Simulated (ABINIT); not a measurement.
# A GW chain in ABINIT: KIO3 (R3c)

Wanted: ground state, empty states, screening and self-energy for KIO3 (R3c).

Program: ABINIT 10.8.3. Level of theory: PBEsol and many-body steps on it, plane waves. Results are calculated unless marked as measured.

## 1. Set-up

The structure is trigonal, space group R3c (No. 161). The conventional cell has a = 6.281 Å, b = 6.281 Å, c = 15.409 Å, α = 90.00°, β = 90.00°, γ = 120.00°. Nearest to K lie 12 O at 2.83 to 3.53 Å. Nearest to I lie 3 O at 1.82 Å. O has 2 I at 1.82 to 2.71 Å and 4 K at 2.83 to 3.53 Å nearest. Farther neighbours and most contacts between anions are not listed.

The cell and positions are those that the Materials Project relaxed with its own functionals (PBE, PBE+U or r2SCAN), kept fixed. Spin-orbit coupling is left out unless a step names it.

## 2. Ground state

This step: ABINIT 10.8.3; DFT, PBEsol, plane waves, norm-conserving pseudopotentials.

The ground-state density comes first.

run.abi

```
acell 3*1.0 Angstrom
rprim 
  3.140576631896 1.813212763813 5.136469555108
  -3.140576631896 1.813212763813 5.136469555108
  0.000000000000 -3.626425527694 5.136469555084
ntypat 3
znucl 19 53 8
natom 10
typat 1 1 2 2 3 3 3 3 3 3
xred 
  0.245790140000 0.245790140000 0.245790140000
  0.745790140000 0.745790140000 0.745790140000
  0.995903270000 0.995903270000 0.995903270000
  0.495903270000 0.495903270000 0.495903270000
  0.227187760000 0.740064830000 0.853433150000
  0.853433150000 0.227187760000 0.740064830000
  0.740064830000 0.853433150000 0.227187760000
  0.727187760000 0.353433150000 0.240064830000
  0.240064830000 0.727187760000 0.353433150000
  0.353433150000 0.240064830000 0.727187760000
pp_dirpath "pseudos"
pseudos "K.upf, I.upf, O.upf"
ecut 36
ngkpt 4 4 4
nshiftk 1
shiftk 0 0 0
kptopt 1
chksymbreak 0
nband 43
occopt 1
tolvrs 1e-10
nstep 60
prtwf 0
optforces 0
optstress 0
indata_prefix "in"
outdata_prefix "out"
tmpdata_prefix "tmp"
```

Launch:

```console
$ OMP_NUM_THREADS=1 mpirun -n 8 abinit run.abi > log
```

Numbers of over 12 decimals in the logs are rounded to 6 here.

What it wrote:

```text
.Version 10.8.3 of ABINIT. v10.8.2 released Aug 2026.

 Symmetries : space group R3 c (#161); Bravais hR (rhombohedral)
================================================================================
 Values of the parameters that define the memory need of the present run
     intxc =       0    ionmov =       0      iscf =       7    lmnmax =       6
     lnmax =       6     mgfft =      72  mpssoang =       3    mqgrid =    3001
     natom =      10  nloc_mem =       1    nspden =       1   nspinor =       1
    nsppol =       1      nsym =       6    n1xccc =    2501    ntypat =       3
    occopt =       1   xclevel =       2
-    mband =          43        mffmem =           1         mkmem =           2
       mpw =       12232          nfft =      373248          nkpt =          13
================================================================================
  Rough estimation (10% accuracy) of disk space for files :
================================================================================

--------------------------------------------------------------------------------
------------- Echo of variables that govern the present computation ------------
--------------------------------------------------------------------------------
 -outvars: echo values of preprocessed input variables --------
            acell      1.8897261259E+00  1.8897261259E+00  1.8897261259E+00 Bohr

      chksymbreak           0
             ecut      3.60000000E+01 Hartree
-          fftalg         312

              ixc     -116133
              kpt      0.00000000E+00  0.00000000E+00  0.00000000E+00
                       2.50000000E-01  0.00000000E+00  0.00000000E+00
                       5.00000000E-01  0.00000000E+00  0.00000000E+00
                       2.50000000E-01  2.50000000E-01  0.00000000E+00
                       5.00000000E-01  2.50000000E-01  0.00000000E+00
                      -2.50000000E-01  2.50000000E-01  0.00000000E+00
                       5.00000000E-01  5.00000000E-01  0.00000000E+00
                       2.50000000E-01  2.50000000E-01  2.50000000E-01
                       5.00000000E-01  2.50000000E-01  2.50000000E-01
                      -2.50000000E-01  2.50000000E-01  2.50000000E-01
                       5.00000000E-01  5.00000000E-01  2.50000000E-01
[...]
kptrlatt        4    0    0      0    4    0      0    0    4
          kptrlen      4.74786377E+01
P           mkmem           2
            natom          10
            nband          43
            ngfft          72      72      72
             nkpt          13
            nstep          60
             nsym           6
           ntypat           3
              occ      2.000000  2.000000  2.000000  2.000000  2.000000  2.000000
                       2.000000  2.000000  2.000000  2.000000  2.000000  2.000000
                       2.000000  2.000000  2.000000  2.000000  2.000000  2.000000
                       2.000000  2.000000  2.000000  2.000000  2.000000  2.000000
                       2.000000  2.000000  2.000000  2.000000  2.000000  2.000000
                       2.000000  2.000000  2.000000  2.000000  0.000000  0.000000
                       0.000000  0.000000  0.000000  0.000000  0.000000  0.000000
                       0.000000
        optforces           0
        optstress           0
            prtwf           0
            rprim      3.1405766319E+00  1.8132127638E+00  5.1364695551E+00
[...]
spgroup         161

           tolvrs      1.00000000E-10

             xred      2.4579014000E-01  2.4579014000E-01  2.4579014000E-01
[...]
znucl       19.00000   53.00000    8.00000

================================================================================

 chkinp: Checking input parameters for consistency.

================================================================================
== DATASET  1 ==================================================================
-   mpi_nproc: 8, omp_nthreads: 1 (-1 if OMP is not activated)
-    --> not optimal distribution: autoparal keyword recommended in input file <--

--- !DatasetInfo
iteration_state: {dtset: 1, }
dimensions: {natom: 10, nkpt: 13, mband: 43, nsppol: 1, nspinor: 1, nspden: 1, mpw: 12232, }
cutoff_energies: {ecut:  36.0, pawecutdg:  -1.0, }
electrons: {nelect:   6.80000000E+01, charge:   0.00000000E+00, occopt:   1.00000000E+00, tsmear:   1.00000000E-02, }

 Real(R)+Recip(G) space primitive vectors, cartesian coordinates (Bohr,Bohr^-1):
 R(1)=  5.9348297  3.4264755  9.7065207  G(1)=  0.0842484  0.0486408  0.0343412
 R(2)= -5.9348297  3.4264755  9.7065207  G(2)= -0.0842484  0.0486408  0.0343412
 R(3)=  0.0000000 -6.8529511  9.7065207  G(3)=  0.0000000 -0.0972817  0.0343412
 Unit cell volume ucvol=  1.1843246E+03 bohr^3
 Angles (23,13,12)=  5.99318703E+01  5.99318703E+01  5.99318703E+01 degrees

 getcut: wavevector=  0.0000  0.0000  0.0000  ngfft=  72  72  72
         ecut(hartree)=     36.000   => boxcut(ratio)=   2.24352

 getcut : COMMENT -
  Note that boxcut > 2.2 ; recall that boxcut=Gcut(box)/Gcut(sphere) = 2
  is sufficient for exact treatment of convolution.
  Such a large boxcut is a waste : you could raise ecut
  e.g. ecut=   45.300614 Hartrees makes boxcut=2

[...]
-  8.00000   6.00000  180301                  znucl, zion, pspdat
12 -116133 2 -1 936                           pspcod,pspxc,lmax,lloc,mmax
     nproj     2     2     1
  pspatm : epsatm=    6.22910120
         --- l  ekb(1:nproj) -->
[...]
2   -1.335834
 pspatm: atomic psp has been read  and splines computed

   6.14104378E+03                                ecore*ucvol(ha*bohr**3)
--------------------------------------------------------------------------------

_setup2: Arith. and geom. avg. npw (full set) are   12219.609   12219.591

================================================================================

--- !BeginCycle
iteration_state: {dtset: 1, }
solver: {iscf: 7, nstep: 60, nline: 4, wfoptalg: 0, }
tolerances: {tolvrs: 1.00E-10, }

     iter   Etot(hartree)      deltaE(h)  residm     vres2
 ETOT  1  -183.59667789863    -1.836E+02 9.432E-02 5.249E+03
 ETOT  2  -183.44892353944     1.478E-01 1.416E-02 5.520E+03
 ETOT  3  -184.61568878236    -1.167E+00 2.895E-02 1.426E+02
 ETOT  4  -184.64252458647    -2.684E-02 7.661E-03 1.660E+00
 ETOT  5  -184.64267870871    -1.541E-04 7.200E-03 1.744E-01
 ETOT  6  -184.64268735834    -8.650E-06 4.821E-03 2.505E-02
 ETOT  7  -184.64268971104    -2.353E-06 2.066E-03 1.665E-03
 ETOT  8  -184.64268990474    -1.937E-07 1.416E-03 4.371E-05
 ETOT  9  -184.64268990680    -2.066E-09 1.044E-03 2.185E-06
 ETOT 10  -184.64268990696    -1.592E-10 8.904E-04 1.935E-07
 ETOT 11  -184.64268990697    -3.979E-12 4.887E-04 8.609E-09
 ETOT 12  -184.64268990697    -1.904E-12 3.583E-04 5.515E-10
 ETOT 13  -184.64268990697    -3.240E-12 2.322E-04 7.570E-11

 At SCF step   13       vres2   =  7.57E-11 < tolvrs=  1.00E-10 =>converged.

--- !ResultsGS
iteration_state: {dtset: 1, }
comment   : Summary of ground state results
lattice_vectors:
- [  5.9348297,   3.4264755,   9.7065207, ]
- [ -5.9348297,   3.4264755,   9.7065207, ]
- [  0.0000000,  -6.8529511,   9.7065207, ]
lattice_lengths: [  11.88190,   11.88190,   11.88190, ]
lattice_angles: [ 59.932,  59.932,  59.932, ] # degrees, (23, 13, 12)
lattice_volume:   1.1843246E+03
convergence: {deltae: -3.240E-12, res2:  7.570E-11, residm:  2.322E-04, diffor:  0.000E+00, }
etotal    :  -1.84642690E+02
entropy   :   0.00000000E+00
fermie    :   8.06867308E-02
cartesian_stress_tensor: null
pressure_GPa: null
xred      :
- [  2.4579E-01,   2.4579E-01,   2.4579E-01,  K]
- [  7.4579E-01,   7.4579E-01,   7.4579E-01,  K]
- [  9.9590E-01,   9.9590E-01,   9.9590E-01,  I]
- [  4.9590E-01,   4.9590E-01,   4.9590E-01,  I]
- [  2.2719E-01,   7.4006E-01,   8.5343E-01,  O]
- [  8.5343E-01,   2.2719E-01,   7.4006E-01,  O]
- [  7.4006E-01,   8.5343E-01,   2.2719E-01,  O]
- [  7.2719E-01,   3.5343E-01,   2.4006E-01,  O]
- [  2.4006E-01,   7.2719E-01,   3.5343E-01,  O]
- [  3.5343E-01,   2.4006E-01,   7.2719E-01,  O]
cartesian_forces: null
force_length_stats: {min: null, max: null, mean: null, }

 Integrated electronic density in atomic spheres:
 ------------------------------------------------
 Atom  Sphere_radius  Integrated_density
[...]
================================================================================

 ----iterations are completed or convergence reached----

 Mean square residual over all n,k,spin=   20.265E-07; max=  23.220E-05
 reduced coordinates (array xred) for   10 atoms
[...]
0.740064830000      0.853433150000      0.227187760000
       0.727187760000      0.353433150000      0.240064830000
       0.240064830000      0.727187760000      0.353433150000
       0.353433150000      0.240064830000      0.727187760000
 rms dE/dt=  0.0000E+00; max dE/dt=  0.0000E+00; dE/dt below (all hartree)
    1       0.000000000000      0.000000000000      0.000000000000
    2       0.000000000000      0.000000000000      0.000000000000
    3       0.000000000000      0.000000000000      0.000000000000
    4       0.000000000000      0.000000000000      0.000000000000
    5       0.000000000000      0.000000000000      0.000000000000
    6       0.000000000000      0.000000000000      0.000000000000
    7       0.000000000000      0.000000000000      0.000000000000
    8       0.000000000000      0.000000000000      0.000000000000
    9       0.000000000000      0.000000000000      0.000000000000
   10       0.000000000000      0.000000000000      0.000000000000

 cartesian coordinates (angstrom) at end:
[...]
6      1.966772    -0.724394     9.351897
    7     -0.356042     2.065471     9.351897
    8      1.173805     1.088818     6.783662
    9     -1.529847     0.472136     6.783662
   10      0.356042    -1.560954     6.783662
 length scales=  1.889726125908  1.889726125908  1.889726125908 bohr
              =  1.000000000000  1.000000000000  1.000000000000 angstroms
 prteigrs : about to open file out_EIG
 Fermi (or HOMO) energy (hartree) =   0.08069   Average Vxc (hartree)=  -0.34404
 Eigenvalues (hartree) for nkpt=  13  k points:
 kpt#   1, nband= 43, wtk=  0.01563, kpt=  0.0000  0.0000  0.0000 (reduced coord)
  -0.93655   -0.93609   -0.66212   -0.64249   -0.55707   -0.55707   -0.54494   -0.54494
  -0.35383   -0.33455   -0.33455   -0.33377   -0.33313   -0.33158   -0.33158   -0.26272
  -0.14782   -0.14782   -0.13797   -0.06616   -0.06485   -0.06485   -0.01356   -0.01356
   0.02172    0.02172    0.03447    0.03447    0.03499    0.03710    0.04656    0.04656
   0.05965    0.08069    0.18390    0.18390    0.24167    0.28041    0.33071    0.33071
   0.36095    0.37097    0.37097
 prteigrs : prtvol=0 or 1, do not print more k-points.

--- !EnergyTerms
iteration_state     : {dtset: 1, }
comment             : Components of total free energy in Hartree
kinetic             :  9.27792100127485E+01
hartree             :  4.58369677280415E+01
xc                  : -4.53567795550083E+01
Ewald energy        : -1.28155108052353E+02
psp_core            :  5.18527101760574E+00
local_psp           : -1.52235936731366E+02
non_local_psp       : -2.69631432664061E+00
total_energy        : -1.84642689906972E+02
total_energy_eV     : -5.02438355255550E+03
band_energy         : -1.65621031353282E+01

== END DATASET(S) ==============================================================
================================================================================

 -outvars: echo values of variables after computation  --------
           etotal     -1.8464268991E+02
            nband          43
             nkpt          13
          spgroup         161
 [... the other variables as echoed above ...]

 Calculation completed.
```

Elapsed: 2.9 min, on 8 MPI ranks of Arm Neoverse N1, shared host; peak memory 1.5 GiB; 23 min of CPU time.

Numbers from this step:

```
total energy               : -5024.3836 eV
gap                        : 2.808 eV
k of the valence top       : 0, 0, 0
k of the conduction bottom : 0, 0, 0
least direct gap           : 2.808 eV
```

The gap is direct, at Γ.

[end of part 1 of 3]

[Paths, hosts, dates, memory and timing lines, banners, echoed tables and standing remarks are left out of the program output.]

[Logs are printed without paths, hosts, clocks, repeated set-up lines and the standing remarks that a program may print on its own settings, such as how far it seeks lower states.]

[Runs of the session that timed out or met a known fault of the program may be left out.]

[Hosts, paths, dates, database ids (printed as entryN), source tags and the programs' standing remarks are cut or masked in the printed files.]

[G0W0 gaps are taken among the corrected bands and points alone; a level outside them can change the order at an edge.]

[Where the unnamed code stands beside ABINIT at settings called matched, ABINIT's density can come from a denser mesh and the files from another edition; pairs whose starting gaps differed by over 0.03 eV were left out, so agreement reads better than it is.]
